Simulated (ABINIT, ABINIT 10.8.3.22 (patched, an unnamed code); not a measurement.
# H (Cmce): one start, several treatments of the self-energy

Aim: compare treatments of exchange, screening and correlation for the gap of H (Cmce).

Program: ABINIT 10.8.3.22 (patched build). Level of theory: PBEsol and many-body steps on it, plane waves. Results are calculated unless marked as measured.

This is a report of a sequence of runs, with most program output left out.

**1. Set-up**

The structure is orthorhombic, space group Cmce (No. 64). Conventional cell: a = 5.247 Å, b = 5.134 Å, c = 4.142 Å, α = 90.00°, β = 90.00°, γ = 90.00°. H has 1 H at 0.74 Å nearest.

The cell and positions are those that the Materials Project relaxed with its own functionals (PBE, PBE+U or r2SCAN), kept fixed.

**2. Empty states on the mesh, 4×4×2 mesh, 100 bands**

This step: ABINIT 10.8.3.22 (patched build); DFT, PBEsol, plane waves, norm-conserving pseudopotentials.

The sums over transitions need many empty states on a uniform mesh; this step solves for them.

Input file run.abi:

```
acell 3*1.0 Angstrom
rprim 
  2.623481379900 -2.566904816800 0.000000000000
  2.623481379900 2.566904816800 0.000000000000
  0.000000000000 0.000000000000 4.141818000000
ntypat 1
znucl 1
natom 4
typat 1 1 1 1
xred 
  0.953295630000 0.046704370000 0.068508890000
  0.453295630000 0.546704370000 0.431491110000
  0.546704370000 0.453295630000 0.568508890000
  0.046704370000 0.953295630000 0.931491110000
pp_dirpath "pseudos"
pseudos "H.upf"
ecut 32
ngkpt 4 4 2
nshiftk 1
shiftk 0 0 0
kptopt 1
chksymbreak 0
iscf -2
irdden 1
istwfk *1
nband 100
nbdbuf 8
tolwfr 1e-09
nstep 60
prtvol 0
indata_prefix "in"
outdata_prefix "out"
tmpdata_prefix "tmp"
```

On the command line:

```bash
$ abinit run.abi > log
```

Elapsed: 75 s, on 1 MPI rank of Intel Xeon Platinum 8375C at 2.90GHz (Ice Lake), shared host; peak memory 0.13 GiB.

This step gave:

| Property | Result |
| --- | --- |
| gap | 9.148 eV |
| k of the valence top | 0, 0, 0 |
| k of the conduction bottom | 0.5, 0, 0.5 |
| least direct gap | 9.771 eV |
| k points computed | 14 |
| lowest point of the top converged band, above the valence top | 80.5990 eV |

On this mesh the gap is 9.148 eV.

The density comes from a self-consistent run that is not shown.

**3. Screening, 4×4×2 mesh, 38 bands, screening to 114.3 eV**

The RPA dielectric matrix is built and inverted for each q.

This step: RPA screening on PBEsol, plane waves, norm-conserving pseudopotentials.

Changes to run.abi since step 2:

```diff
@@ -22,10 +22,11 @@
 chksymbreak 0
-iscf -2
-irdden 1
 istwfk *1
-nband 100
-nbdbuf 8
-tolwfr 1e-09
-nstep 60
-prtvol 0
+occopt 1
+irdwfk 1
+optdriver 3
+nband 38
+ecuteps 4.2
+inclvkb 2
+awtr 1
+symchi 1
 indata_prefix "in"
```

On the command line:

```bash
$ abinit run.abi > log
```

Elapsed: 10 s, on 1 MPI rank; peak memory 0.3 GiB.

Numbers from this step:

```yaml
eps_infinity_with_local_fields_on_this_mesh_along_the_program_s_q_direction: 1.381
the_same_without_local_fields: 1.501
plasma_frequency: 9.943 eV
plane_waves_in_the_screening_matrix: 155
```

Local fields lower ε∞ by 8 %. On a Γ-centred mesh this coarse the value itself is usually too large, while a short band sum pulls it down.

**4. G0W0, Godby-Needs plasmon pole**

The self-energy is evaluated for the states that the input lists, and the levels follow from it, in one-shot runs by the linearised quasiparticle equation.

This step: G0W0 on PBEsol, plane waves, norm-conserving pseudopotentials.

Changes to run.abi since step 3:

```diff
@@ -25,8 +25,17 @@
 irdwfk 1
-optdriver 3
+optdriver 4
 nband 38
+gwcalctyp 0
+ecutsigx 32
+symsigma 1
+nkptgw 2
+kptgw 
+  0.0000000000 0.0000000000 0.0000000000
+  0.5000000000 0.0000000000 0.5000000000
+bdgw 
+  1 4
+  1 4
 ecuteps 4.2
-inclvkb 2
-awtr 1
-symchi 1
+irdscr 1
+ppmodel 1
 indata_prefix "in"
```

On the command line:

```bash
$ abinit run.abi > log
```

Elapsed: 7.8 s, on 1 MPI rank; peak memory 0.32 GiB.

This step gave:

* G0W0 gap on the points computed: 14.90 eV
* starting gap on the mesh: 9.148 eV
* k of the valence top: 0, 0, 0
* k of the conduction bottom: 0.5, 0, 0.5
* Z at the valence top: 0.861
* Z at the conduction bottom: 0.921
* least direct G0W0 gap on the computed points: 15.66 eV

The gap on the mesh goes from 9.15 eV to 14.90 eV, a correction of +5.75 eV.

**5. G0W0, Hybertsen-Louie plasmon pole**

Changes to run.abi since step 4:

```diff
@@ -39,3 +39,3 @@
 irdscr 1
-ppmodel 1
+ppmodel 2
 indata_prefix "in"
```

On the command line:

```bash
$ abinit run.abi > log
```

The job ended after 7.5 s (1 MPI rank; peak memory 0.32 GiB).

Numbers from this step:

- G0W0 gap on the points computed: 15.15 eV
- starting gap on the mesh: 9.148 eV
- k of the valence top: 0, 0, 0
- k of the conduction bottom: 0.5, 0, 0.5
- Z at the valence top: 0.888
- Z at the conduction bottom: 0.932
- least direct G0W0 gap on the computed points: 15.92 eV

Against G0W0 in ABINIT (4×4×2 mesh, 38 bands, screening to 114.3 eV, Godby-Needs plasmon pole), the gap moves by +0.244 eV.

**6. G0W0, von der Linden-Horsch plasmon pole**

Changes to run.abi since step 5:

```diff
@@ -39,3 +39,3 @@
 irdscr 1
-ppmodel 2
+ppmodel 3
 indata_prefix "in"
```

On the command line:

```bash
$ abinit run.abi > log
```

Wall time 4.5 s (1 MPI rank); peak memory 0.32 GiB.

Numbers from this step:

- G0W0 gap on the points computed: 15.26 eV
- starting gap on the mesh: 9.148 eV
- k of the valence top: 0, 0, 0
- k of the conduction bottom: 0.5, 0, 0.5
- least direct G0W0 gap on the computed points: 16.06 eV

Against G0W0 in ABINIT (4×4×2 mesh, 38 bands, screening to 114.3 eV, Godby-Needs plasmon pole), the gap moves by +0.357 eV.

**7. One-shot COHSEX**

This step: one-shot COHSEX on PBEsol, plane waves, norm-conserving pseudopotentials.

Changes to run.abi since step 6:

```diff
@@ -27,3 +27,3 @@
 nband 38
-gwcalctyp 0
+gwcalctyp 7
 ecutsigx 32
@@ -39,3 +39,2 @@
 irdscr 1
-ppmodel 3
 indata_prefix "in"
```

On the command line:

```bash
$ abinit run.abi > log
```

Run time: 1.3 s. Hardware: 1 MPI rank; peak memory 0.13 GiB.

Numbers from this step:

- quasiparticle gap on the points computed: 16.78 eV
- starting gap on the mesh: 9.148 eV
- k of the valence top: 0, 0, 0
- k of the conduction bottom: 0.5, 0, 0.5
- least direct quasiparticle gap on the computed points: 17.51 eV

Against G0W0 in ABINIT (4×4×2 mesh, 38 bands, screening to 114.3 eV, Godby-Needs plasmon pole), the gap moves by +1.874 eV.

**8. One-shot Hartree-Fock**

This step: one-shot Hartree-Fock on PBEsol, plane waves, norm-conserving pseudopotentials.

Changes to run.abi since step 7:

```diff
@@ -26,4 +26,4 @@
 optdriver 4
-nband 38
-gwcalctyp 7
+nband 6
+gwcalctyp 5
 ecutsigx 32
@@ -37,4 +37,3 @@
   1 4
-ecuteps 4.2
-irdscr 1
+ixc_sigma 40
 indata_prefix "in"
```

On the command line:

```bash
$ abinit run.abi > log
```

Run time: 1 s. Hardware: 1 MPI rank; peak memory 0.1 GiB.

Numbers from this step:

| Property | Result |
| --- | --- |
| quasiparticle gap on the points computed | 18.20 eV |
| starting gap on the mesh | 9.148 eV |
| k of the valence top | 0, 0, 0 |
| k of the conduction bottom | 0.5, 0, 0.5 |
| least direct quasiparticle gap on the computed points | 19.02 eV |

Against G0W0 in ABINIT (4×4×2 mesh, 38 bands, screening to 114.3 eV, Godby-Needs plasmon pole), the gap moves by +3.302 eV.

**9. Screening, 4×4×2 mesh, 38 bands, screening to 114.3 eV**

This step: RPA screening on PBEsol, plane waves, norm-conserving pseudopotentials.

Changes to run.abi since step 8:

```diff
@@ -25,15 +25,14 @@
 irdwfk 1
-optdriver 4
-nband 6
-gwcalctyp 5
-ecutsigx 32
-symsigma 1
-nkptgw 2
-kptgw 
-  0.0000000000 0.0000000000 0.0000000000
-  0.5000000000 0.0000000000 0.5000000000
-bdgw 
-  1 4
-  1 4
-ixc_sigma 40
+optdriver 3
+nband 38
+ecuteps 4.2
+inclvkb 2
+awtr 1
+symchi 1
+gwcalctyp 2
+nfreqre 16
+freqremax 40 eV
+nfreqim 8
+spmeth 1
+nomegasf 120
 indata_prefix "in"
```

On the command line:

```bash
$ abinit run.abi > log
```

Run time: 14 s. Hardware: 1 MPI rank; peak memory 0.36 GiB.

This step gave:

```
ε∞ with local fields, on this mesh, along the program's q direction : 1.382
the same without local fields                                       : 1.501
plasma frequency                                                    : 9.943 eV
plane waves in the screening matrix                                 : 155
```

**10. G0W0, contour deformation**

This step: G0W0 on PBEsol, plane waves, norm-conserving pseudopotentials.

Changes to run.abi since step 9:

```diff
@@ -25,14 +25,16 @@
 irdwfk 1
-optdriver 3
+optdriver 4
 nband 38
+gwcalctyp 2
+ecutsigx 32
+symsigma 1
+nkptgw 2
+kptgw 
+  0.0000000000 0.0000000000 0.0000000000
+  0.5000000000 0.0000000000 0.5000000000
+bdgw 
+  1 4
+  1 4
 ecuteps 4.2
-inclvkb 2
-awtr 1
-symchi 1
-gwcalctyp 2
-nfreqre 16
-freqremax 40 eV
-nfreqim 8
-spmeth 1
-nomegasf 120
+irdscr 1
 indata_prefix "in"
```

On the command line:

```bash
$ abinit run.abi > log
```

Elapsed: 5.9 s, on 1 MPI rank; peak memory 0.43 GiB.

Numbers from this step:

* G0W0 gap on the points computed: 14.88 eV
* starting gap on the mesh: 9.148 eV
* k of the valence top: 0, 0, 0
* k of the conduction bottom: 0.5, 0, 0.5
* least direct G0W0 gap on the computed points: 15.65 eV

Against G0W0 in ABINIT (4×4×2 mesh, 38 bands, screening to 114.3 eV, Godby-Needs plasmon pole), the gap moves by −0.018 eV.

**11. Side by side**

Times are wall times on 1 MPI rank of Intel Xeon Platinum 8375C at 2.90GHz (Ice Lake), shared host, good to a factor of about two. A run's time includes the screening step that it read.

```
                                     run   mesh  bands  screening cutoff (eV)  DFT gap (eV)  gap on the mesh (eV)  direct (eV)  ε∞ used  time
          G0W0, Godby-Needs plasmon pole  4×4×2     38                  114.3         9.148                14.902       15.659     1.38  18 s
      G0W0, Hybertsen-Louie plasmon pole  4×4×2     38                  114.3         9.148                15.146       15.916     1.38  18 s
G0W0, von der Linden-Horsch plasmon pole  4×4×2     38                  114.3         9.148                15.259       16.057     1.38  15 s
                         one-shot COHSEX  4×4×2     38                  114.3         9.148                16.776       17.506     1.38  12 s
                   one-shot Hartree-Fock  4×4×2      -                      -         9.148                18.204       19.024        -   1 s
               G0W0, contour deformation  4×4×2     38                  114.3         9.148                14.884       15.650     1.38  20 s
```

**12. What came out**

```json
{"G0W0, Godby-Needs plasmon pole": "14.902 eV", "G0W0, Hybertsen-Louie plasmon pole": "15.146 eV", "G0W0, von der Linden-Horsch plasmon pole": "15.259 eV", "one-shot COHSEX": "16.776 eV", "one-shot Hartree-Fock": "18.204 eV", "G0W0, contour deformation": "14.884 eV", "known limits": "not at the basis limit; coarse k mesh"}
```

In words: G0W0, Hybertsen-Louie plasmon pole: +0.244 eV against G0W0, Godby-Needs plasmon pole. G0W0, von der Linden-Horsch plasmon pole: +0.357 eV against G0W0, Godby-Needs plasmon pole. One-shot COHSEX: +1.874 eV against G0W0, Godby-Needs plasmon pole. One-shot Hartree-Fock: +3.302 eV against G0W0, Godby-Needs plasmon pole. G0W0, contour deformation: −0.018 eV against G0W0, Godby-Needs plasmon pole. Bare exchange alone opens the gap to 18.20 eV; against G0W0, correlation takes back 3.30 eV. Static COHSEX lies above G0W0: it lacks the factor Z and overstates the Coulomb hole of the filled states. Bands and cutoff are finite, so the gap is not at the basis limit. The miss can reach some tenths of an eV and take either sign; the mesh is an error of its own. In the G0W0 runs levels were corrected at 2 k points alone, so a gap called «on the mesh» is the least over those, and an edge elsewhere would be missed. The 4×4×2 mesh is coarse for this cell, which bears on the long-range parts of exchange and screening.

[Paths, hosts, dates, memory and timing lines, banners, echoed tables and standing remarks are left out of the program output.]

[Logs are printed without paths, hosts, clocks, repeated set-up lines and the standing remarks that a program may print on its own settings, such as how far it seeks lower states.]

[Runs of the session that timed out or met a known fault of the program may be left out.]

[Hosts, paths, dates, database ids (printed as entryN), source tags and the programs' standing remarks are cut or masked in the printed files.]

[G0W0 gaps are taken among the corrected bands and points alone; a level outside them can change the order at an edge.]

[Where the unnamed code stands beside ABINIT at settings called matched, ABINIT's density can come from a denser mesh and the files from another edition; pairs whose starting gaps differed by over 0.03 eV were left out, so agreement reads better than it is.]
